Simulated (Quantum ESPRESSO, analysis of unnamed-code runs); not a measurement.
# Vibrations at B_Al in AlN (P6_3mc) from displaced atoms (Quantum ESPRESSO)

Aim: the highest vibrational modes at B_Al in AlN (P6_3mc), charge 0, from forces under small displacements. Model: a cell of 72 host atoms with 1 Al taken out and 1 B put in.

Method: Quantum ESPRESSO plane-wave DFT, LDA, GBRV 1.5 LDA potentials; relaxation and finite-displacement force constants of a defect supercell, in Quantum ESPRESSO 7.5.

### 1. The starting structure

The cell holds 72 atoms: 35 Al, 36 N and 1 B. Its edges and angles: a = 9.277 Å, b = 9.277 Å, c = 9.906 Å, α = 90.0°, β = 90.0°, γ = 120.0°. It derives from AlN. Nearest the centre at fractional (0.444, 0.556, 0.500): B34 at 0.03 Å, N35 at 1.87 Å, N40 at 1.89 Å, N43 at 1.90 Å, N11 at 1.91 Å, Al13 at 3.04 Å, Al41 at 3.05 Å, Al45 at 3.05 Å.

The host's cell was relaxed beforehand at this level; the supercell's shortest repeat is 9.3 Å, and it is sampled at the zone centre.

### 2. Relaxation

Harmonic modes want a structure without forces; the start is slightly displaced and has no symmetry.

Input file pw.in:

```
&CONTROL
  calculation = 'relax'
  prefix = 'pwscf'
  outdir = './tmp'
  pseudo_dir = './pseudo'
  tprnfor = .true.
  disk_io = 'low'
  nstep = 90
  forc_conv_thr = 0.00047
  etot_conv_thr = 0.0001
/
&SYSTEM
  ibrav = 0
  nat = 72
  ntyp = 3
  ecutwfc = 45
  ecutrho = 360
  nbnd = 152
  occupations = 'smearing'
  smearing = 'fd'
  degauss = 0.00073499
  nosym = .true.
/
&ELECTRONS
  conv_thr = 7d-08
  electron_maxstep = 100
  mixing_beta = 0.5
/
&IONS
  ion_dynamics = 'bfgs'
/
ATOMIC_SPECIES
Al    26.9815 al_lda_v1.uspp.F.UPF
N     14.0070 n_lda_v1.2.uspp.F.UPF
B     10.8100 b_lda_v1.4.uspp.F.UPF
CELL_PARAMETERS angstrom
   9.2774095709   -0.0000000020    0.0000000000
  -4.6387049355    8.0344724540    0.0000000000
   0.0000000000    0.0000000000    9.9064715423
ATOMIC_POSITIONS crystal
Al     0.2225030846    0.1116688545    0.2491642411
Al     0.1092467488    0.2213733734    0.4980778168
N      0.2235705263    0.1136132318    0.4396753896
N      0.1105651638    0.2231367365    0.1909610545
[... 3 atom lines left out ...]
N      0.1095478745    0.2198559576    0.6908314080
Al     0.2223011674    0.4440954516    0.2457685489
Al     0.1101948603    0.5554650076    0.4997508982
N      0.2193022810    0.4435524994    0.4389390338
[... 1 atom line left out ...]
Al     0.2229951994    0.4460955596    0.7486956647
[... 2 atom lines left out ...]
N      0.1094118536    0.5571599856    0.6906013912
[... 2 atom lines left out ...]
N      0.2225544761    0.7790527395    0.4403199519
[... 1 atom line left out ...]
Al     0.2221181768    0.7769128022    0.7497720351
[... 4 atom lines left out ...]
Al     0.4452536463    0.2216113305    0.4990212466
[... 1 atom line left out ...]
N      0.4442825776    0.2228804913    0.1902378039
[... 3 atom lines left out ...]
N      0.4461405131    0.2222121426    0.6913040051
Al     0.5537920190    0.4450916794    0.2470231160
B      0.4408694388    0.5549871120    0.4982166942
N      0.5579162323    0.4486353034    0.4391613065
N      0.4436273722    0.5559390366    0.1911671718
Al     0.5550781066    0.4440599806    0.7506429726
[... 2 atom lines left out ...]
N      0.4439646755    0.5573703616    0.6907125184
Al     0.5551482384    0.7766743532    0.2493997356
Al     0.4401582824    0.8867766030    0.5001287282
N      0.5529043144    0.7793583568    0.4377767975
N      0.4448787088    0.8873103849    0.1916001884
Al     0.5543326816    0.7749085747    0.7514707433
[... 2 atom lines left out ...]
N      0.4435188939    0.8887933198    0.6892194909
[... 9 atom lines left out ...]
Al     0.7780096636    0.5545487127    0.4993629515
[... 1 atom line left out ...]
N      0.7772301513    0.5561001108    0.1903695057
[... 3 atom lines left out ...]
N      0.7755765403    0.5529754830    0.6918584118
Al     0.8903201232    0.7775150804    0.2503998299
Al     0.7798171298    0.8904406741    0.5009744537
N      0.8895664268    0.7806061633    0.4385331264
N      0.7796321115    0.8898110391    0.1917434705
[... 3 atom lines left out ...]
N      0.7746083455    0.8893729896    0.6904878773
K_POINTS gamma
```

Command:

```bash
$ OMP_NUM_THREADS=1 mpirun -n 4 pw.x -in pw.in > pw.out
```

The log of the run:

```text
[shortened: banners, details of potentials and solvers, and blank lines are left out]
     gamma-point specific algorithms are used
     one sub-group per band group will be used
     scalapack distributed-memory algorithm (size of sub-group:  2*  2 procs)
     bravais-lattice index     =            0
     lattice parameter (alat)  =      17.5318  a.u.
     unit-cell volume          =    4983.1010 (a.u.)^3
     number of atoms/cell      =           72
     number of atomic types    =            3
     number of electrons       =       288.00
     number of Kohn-Sham states=          152
     kinetic-energy cutoff     =      45.0000  Ry
     charge density cutoff     =     360.0000  Ry
     scf convergence threshold =      7.0E-08
     mixing beta               =       0.5000
     number of iterations used =            8  plain     mixing
     energy convergence thresh.=      1.0E-04
     force convergence thresh. =      4.7E-04
     Exchange-correlation=  SLA  PZ   NOGX NOGC
                           (   1   1   0   0   0   0   0)
     nstep                     =           90
     crystal axes: (cart. coord. in units of alat)
               a(1) = (   1.000000  -0.000000   0.000000 )
               a(2) = (  -0.500000   0.866025   0.000000 )
               a(3) = (   0.000000   0.000000   1.067806 )
     PseudoPot. # 1 for Al read from file:
     al_lda_v1.uspp.F.UPF
     Pseudo is Ultrasoft + core correction, Zval =  3.0
[...]
PseudoPot. # 2 for N  read from file:
     n_lda_v1.2.uspp.F.UPF
     Pseudo is Ultrasoft + core correction, Zval =  5.0
     PseudoPot. # 3 for B  read from file:
     b_lda_v1.4.uspp.F.UPF
     Pseudo is Ultrasoft + core correction, Zval =  3.0
     atomic species   valence    mass     pseudopotential
     Al                3.00    26.98150     Al( 1.00)
     N                 5.00    14.00700     N ( 1.00)
     B                 3.00    10.81000     B ( 1.00)
     No symmetry found
     site n.     atom                  positions (alat units)
         1        Al     tau(   1) = (   0.1666687   0.0967081   0.2660590  )
         2        Al     tau(   2) = (  -0.0014399   0.1917150   0.5318504  )
         3        N      tau(   3) = (   0.1667639   0.0983919   0.4694879  )
         4        N      tau(   4) = (  -0.0010032   0.1932421   0.2039093  )
[...]
number of k points=     1  Fermi-Dirac smearing, width (Ry)=  0.0007
                       cart. coord. in units 2pi/alat
        k(    1) = (   0.0000000   0.0000000   0.0000000), wk =   2.0000000
     Dense  grid:   287232 G-vectors     FFT dimensions: ( 108, 108, 120)
     Smooth grid:   101602 G-vectors     FFT dimensions: (  75,  75,  80)
     starting charge     287.9228, renormalised to     288.0000
     Self-consistent Calculation
     iteration #  1     ecut=    45.00 Ry     beta= 0.50
     total energy              =    -965.25529363 Ry
     estimated scf accuracy    <      22.30167183 Ry
     iteration #  2     ecut=    45.00 Ry     beta= 0.50
     total energy              =    -971.83717190 Ry
     estimated scf accuracy    <       2.29119770 Ry
     iteration #  3     ecut=    45.00 Ry     beta= 0.50
     total energy              =    -971.92776383 Ry
     estimated scf accuracy    <       0.23804560 Ry
[...]
[... 73 further cycles ...]
[...]
estimated scf accuracy    <       0.00000004 Ry
     iteration #  5     ecut=    45.00 Ry     beta= 0.50
     total energy              =    -972.15788086 Ry
     estimated scf accuracy    <          6.0E-09 Ry
     iteration #  6     ecut=    45.00 Ry     beta= 0.50
     total energy              =    -972.15788086 Ry
     estimated scf accuracy    <          7.1E-10 Ry
     iteration #  7     ecut=    45.00 Ry     beta= 0.50
     End of self-consistent calculation
          k = 0.0000 0.0000 0.0000 ( 12749 PWs)   bands (ev):
    -8.2339  -7.4118  -7.2442  -7.0464  -6.8737  -6.8736  -6.8694  -6.8212
    -6.8209  -6.3803  -6.1770  -6.1763  -6.1711  -6.1709  -6.1699  -6.1615
    -6.1574  -6.1569  -6.1451  -6.0809  -6.0804  -5.8765  -5.5177  -5.4977
    -5.4795  -5.4791  -5.4652  -5.4402  -5.4248  -5.4246  -5.3257  -5.3142
[...]
the Fermi energy is     7.5653 ev
!    total energy              =    -972.15788086 Ry
     estimated scf accuracy    <          5.1E-11 Ry
     smearing contrib. (-TS)   =       0.00000000 Ry
     internal energy E=F+TS    =    -972.15788086 Ry
     The total energy is F=E-TS. E is the sum of the following terms:
     one-electron contribution =     -39.07910786 Ry
     hartree contribution      =     204.03372973 Ry
     xc contribution           =    -351.20781544 Ry
     ewald contribution        =    -785.90468730 Ry
     convergence has been achieved in   7 iterations
     Forces acting on atoms (cartesian axes, Ry/au):
     atom    1 type  1   force =    -0.00002901   -0.00053773   -0.00010974
     atom    2 type  1   force =     0.00035796    0.00036893   -0.00025489
     atom    3 type  2   force =     0.00007916   -0.00008673   -0.00013575
     atom    4 type  2   force =     0.00004940    0.00014486    0.00003345
[...]
Total force =     0.003229     Total SCF correction =     0.000013
     Energy error            =      2.5E-05 Ry
     Gradient error          =      8.1E-04 Ry/Bohr
     number of scf cycles    =  12
     number of bfgs steps    =  11
     energy             old  =    -972.1578557562 Ry
     energy             new  =    -972.1578808616 Ry
     CASE: energy            _new < energy            _old
     new trust radius        =       0.0018736167 bohr
     new conv_thr            =       0.0000000007 Ry
ATOMIC_POSITIONS (crystal)
Al               0.2220657814        0.1116436020        0.2490954826
Al               0.1157370997        0.2257794842        0.4994224576
N                0.2214292688        0.1106643576        0.4400557780
N                0.1118087403        0.2247757027        0.1922492694
[...]
Self-consistent Calculation
     iteration #  1     ecut=    45.00 Ry     beta= 0.50
     total energy              =    -972.15789330 Ry
     estimated scf accuracy    <       0.00000906 Ry
     iteration #  2     ecut=    45.00 Ry     beta= 0.50
     total energy              =    -972.15789485 Ry
     estimated scf accuracy    <       0.00000177 Ry
     iteration #  3     ecut=    45.00 Ry     beta= 0.50
     total energy              =    -972.15789513 Ry
     estimated scf accuracy    <       0.00000019 Ry
     iteration #  4     ecut=    45.00 Ry     beta= 0.50
     total energy              =    -972.15789515 Ry
     estimated scf accuracy    <       0.00000003 Ry
     iteration #  5     ecut=    45.00 Ry     beta= 0.50
     total energy              =    -972.15789516 Ry
     estimated scf accuracy    <          3.5E-09 Ry
     iteration #  6     ecut=    45.00 Ry     beta= 0.50
     End of self-consistent calculation
          k = 0.0000 0.0000 0.0000 ( 12749 PWs)   bands (ev):
    -8.2338  -7.4127  -7.2442  -7.0456  -6.8732  -6.8732  -6.8708  -6.8209
    -6.8206  -6.3804  -6.1760  -6.1756  -6.1722  -6.1710  -6.1710  -6.1621
    -6.1569  -6.1566  -6.1451  -6.0808  -6.0805  -5.8763  -5.5184  -5.4966
    -5.4794  -5.4793  -5.4661  -5.4397  -5.4248  -5.4247  -5.3258  -5.3138
[...]
the Fermi energy is     7.5651 ev
!    total energy              =    -972.15789516 Ry
     estimated scf accuracy    <          4.7E-10 Ry
     smearing contrib. (-TS)   =       0.00000000 Ry
     internal energy E=F+TS    =    -972.15789516 Ry
     The total energy is F=E-TS. E is the sum of the following terms:
     one-electron contribution =     -39.06767223 Ry
     hartree contribution      =     204.02791320 Ry
     xc contribution           =    -351.20784048 Ry
     ewald contribution        =    -785.91029564 Ry
     convergence has been achieved in   6 iterations
     Forces acting on atoms (cartesian axes, Ry/au):
     atom    1 type  1   force =    -0.00003954   -0.00021351    0.00000325
     atom    2 type  1   force =     0.00019091    0.00025123   -0.00013161
     atom    3 type  2   force =     0.00005311   -0.00005685   -0.00004216
     atom    4 type  2   force =     0.00007442    0.00015348    0.00011510
[...]
Total force =     0.001993     Total SCF correction =     0.000050
     Energy error            =      1.4E-05 Ry
     Gradient error          =      4.5E-04 Ry/Bohr
     bfgs converged in  13 scf cycles and  12 bfgs steps
     (criteria: energy <  1.0E-04 Ry, force <  4.7E-04 Ry/Bohr)
     End of BFGS Geometry Optimization
     Final energy             =    -972.1578951567 Ry
Begin final coordinates
ATOMIC_POSITIONS (crystal)
Al               0.2220657814        0.1116436020        0.2490954826
Al               0.1157370997        0.2257794842        0.4994224576
N                0.2214292688        0.1106643576        0.4400557780
N                0.1118087403        0.2247757027        0.1922492694
[...]
End final coordinates
   JOB DONE.
```

Run time: 3.2 min. Hardware: 4 MPI ranks of Arm Neoverse V2, shared host; peak memory 1.2 GiB.

Relaxation path:

| step | energy less that of the first step (eV) |
| --- | --- |
| 0 | 0.0000 |
| 1 | -0.9648 |
| 2 | -1.5943 |
| 3 | -1.9683 |
| 4 | -2.0240 |
| 5 | -2.0589 |
| 6 | -2.0844 |
| 7 | -2.0899 |
| 8 | -2.0945 |
| 9 | -2.0963 |
| 10 | -2.0970 |
| 11 | -2.0973 |
| 12 | -2.0975 |

The atoms that moved most (Å):

| atom | dx | dy | dz | length |
| --- | --- | --- | --- | --- |
| N43 | 0.027 | -0.216 | 0.106 | 0.242 |
| N11 | 0.193 | 0.110 | 0.094 | 0.242 |
| N40 | 0.007 | -0.016 | -0.223 | 0.224 |
| N35 | -0.184 | 0.069 | 0.092 | 0.217 |
| Al45 | -0.007 | 0.001 | -0.089 | 0.090 |
| Al9 | 0.032 | 0.026 | 0.079 | 0.089 |
| Al37 | -0.020 | 0.013 | -0.081 | 0.085 |
| N15 | 0.026 | 0.005 | -0.068 | 0.073 |

First to last step the energy falls by 2.098 eV; the largest move, 0.24 Å, is that of N43 and 1 other atom alike.

### 3. Displaced atoms

Forces at +u and −u give one row of force constants by a central difference; the threshold is tighter, since small differences of forces are read.

5 atoms, the light atom and those nearest to it (N11, B34, N35, N40 and N43) are moved by ±0.015 Å along x, y and z, one at a time: 30 runs. The first:

Input file pw.in:

```
&CONTROL
  calculation = 'scf'
  prefix = 'pwscf'
  outdir = './tmp'
  pseudo_dir = './pseudo'
  tprnfor = .true.
  disk_io = 'low'
/
&SYSTEM
  ibrav = 0
  nat = 72
  ntyp = 3
  ecutwfc = 45
  ecutrho = 360
  nbnd = 152
  occupations = 'smearing'
  smearing = 'fd'
  degauss = 0.00073499
  nosym = .true.
/
&ELECTRONS
  conv_thr = 1d-09
  electron_maxstep = 100
  mixing_beta = 0.5
  startingpot = 'file'
  startingwfc = 'file'
/
ATOMIC_SPECIES
Al    26.9815 al_lda_v1.uspp.F.UPF
N     14.0070 n_lda_v1.2.uspp.F.UPF
B     10.8100 b_lda_v1.4.uspp.F.UPF
CELL_PARAMETERS angstrom
   9.2774095709   -0.0000000020    0.0000000000
  -4.6387049355    8.0344724540    0.0000000000
   0.0000000000    0.0000000000    9.9064715423
ATOMIC_POSITIONS crystal
Al     0.2220657814    0.1116436020    0.2490954826
Al     0.1157370997    0.2257794842    0.4994224576
[... 8 atom lines left out ...]
N      0.2485975647    0.4572353697    0.4484725679
[... 22 atom lines left out ...]
B      0.4438551693    0.5556052450    0.5030752379
N      0.5423640487    0.4572212189    0.4484539504
[... 1 atom line left out ...]
Al     0.5537140355    0.4456968984    0.7424239822
[... 2 atom lines left out ...]
N      0.4437915849    0.5554148394    0.6681856619
[... 2 atom lines left out ...]
N      0.5423639862    0.7525109743    0.4485156471
[... 28 atom lines left out ...]
N      0.7777297512    0.8887122868    0.6902017746
K_POINTS gamma
```

The log of the run:

```text
[shortened: banners, details of potentials and solvers, and blank lines are left out]
[banner, memory and clock lines left out]
     gamma-point specific algorithms are used
     one sub-group per band group will be used
     bravais-lattice index     =            0
     lattice parameter (alat)  =      17.5318  a.u.
     unit-cell volume          =    4983.1010 (a.u.)^3
     number of atoms/cell      =           72
     number of atomic types    =            3
     number of electrons       =       288.00
     number of Kohn-Sham states=          152
     kinetic-energy cutoff     =      45.0000  Ry
     charge density cutoff     =     360.0000  Ry
     scf convergence threshold =      1.0E-09
     mixing beta               =       0.5000
     number of iterations used =            8  plain     mixing
     Exchange-correlation=  SLA  PZ   NOGX NOGC
                           (   1   1   0   0   0   0   0)
     crystal axes: (cart. coord. in units of alat)
[...]
The initial density is read from file :
     ./tmp/pwscf.save/charge-density
     Self-consistent Calculation
     iteration #  1     ecut=    45.00 Ry     beta= 0.50
     total energy              =    -972.15414330 Ry
     estimated scf accuracy    <       0.01591588 Ry
     iteration #  2     ecut=    45.00 Ry     beta= 0.50
[...]
total energy              =    -972.15775665 Ry
     estimated scf accuracy    <          2.7E-09 Ry
     iteration #  9     ecut=    45.00 Ry     beta= 0.50
[...]
k = 0.0000 0.0000 0.0000 ( 12749 PWs)   bands (ev):
    -8.2340  -7.4142  -7.2444  -7.0465  -6.8748  -6.8727  -6.8717  -6.8209
[...]
the Fermi energy is     7.5647 ev
!    total energy              =    -972.15775665 Ry
     estimated scf accuracy    <          9.7E-10 Ry
[...]
convergence has been achieved in   9 iterations
     Forces acting on atoms (cartesian axes, Ry/au):
     atom    1 type  1   force =     0.00006009   -0.00010940    0.00020758
[...]
Total force =     0.011733     Total SCF correction =     0.000055
```

The job ended after 17 s (4 MPI ranks; peak memory 0.69 GiB).

Force on B34 when it is itself moved (eV/Å):

| move | Fx | Fy | Fz |
| --- | --- | --- | --- |
| −x | 0.2445 | 0.0021 | 0.0038 |
| +x | -0.2377 | 0.0020 | 0.0037 |
| −y | 0.0034 | 0.2365 | 0.0038 |
| +y | 0.0033 | -0.2460 | 0.0037 |
| −z | 0.0034 | -0.0013 | 0.2669 |
| +z | 0.0033 | -0.0014 | -0.2764 |

The 30 runs took 9 min together.

### 4. The modes

The force constants among the moved atoms are symmetrised, corrected on the diagonal by the sum over all atoms, weighted by the masses and diagonalised.

Frequencies (cm⁻¹): 450, 458, 458, 553, 553, 553, 562, 562, 606, 638, 639, 695, 756, 756, 764.

The highest, neighbours within 1.3 cm⁻¹ together:

| mode (cm⁻¹) | modes | mostly on | share |
| --- | --- | --- | --- |
| 764 | 1 | B34 | 0.61 |
| 756 | 2 | B34 and 4 N | 1.00 |
| 695 | 1 | 4 N atoms | 0.99 |
| 638 | 2 | 4 N atoms | 0.99 |
| 606 | 1 | 4 N atoms | 0.88 |
| 562 | 2 | 4 N atoms | 0.77 |
| 553 | 3 | 4 N atoms | 0.99 |

With one mass changed (modes that lie mostly on that atom and can be followed):

| atom | new mass (u) | mode (cm⁻¹) | with the new mass (cm⁻¹) | old over new |
| --- | --- | --- | --- | --- |
| B34 | 10.013 | 764 | 783 | 0.976 |
| B34 | 10.013 | 756 | 771 | 0.981 |
| B34 | 10.013 | 756 | 771 | 0.981 |

### 5. What came out

```yaml
atoms_displaced: 5
highest_modes: 764, 756 (2 modes), 695, 638 (2 modes) cm⁻¹
highest_mode_lies_on: B34, share 0.61
```

What this shows: The highest mode lies at 764 cm⁻¹, with a share of 0.61 on B34. In the relaxed cell the nearest neighbours of B34 are N40 at 1.64 Å, N11 at 1.67 Å and N43 at 1.67 Å. A mass of 10.01 u on B34 moves the 764 cm⁻¹ mode to 783 cm⁻¹, a ratio of 0.976 against 0.962 for the atom alone on a fixed wall. The host's spectrum isn't part of this session; modes inside it are discrete here only because the other atoms are held. The runs told in this session's steps took 12 min of wall time together, on 4 MPI ranks. Limits: harmonic modes at zero temperature, one cell at the zone centre, and LDA's own bond lengths, which move frequencies by a few per cent; hydrogen in a bridge or a short hydrogen bond is strongly anharmonic, and modes on the outer displaced atoms depend on the cut.

[Logs are printed without paths, hosts, clocks, repeated set-up lines and the standing remarks that a program may print on its own settings, such as how far it seeks lower states.]

[Hosts, paths, dates, database ids (printed as entryN), source tags and the programs' standing remarks are cut or masked in the printed files.]
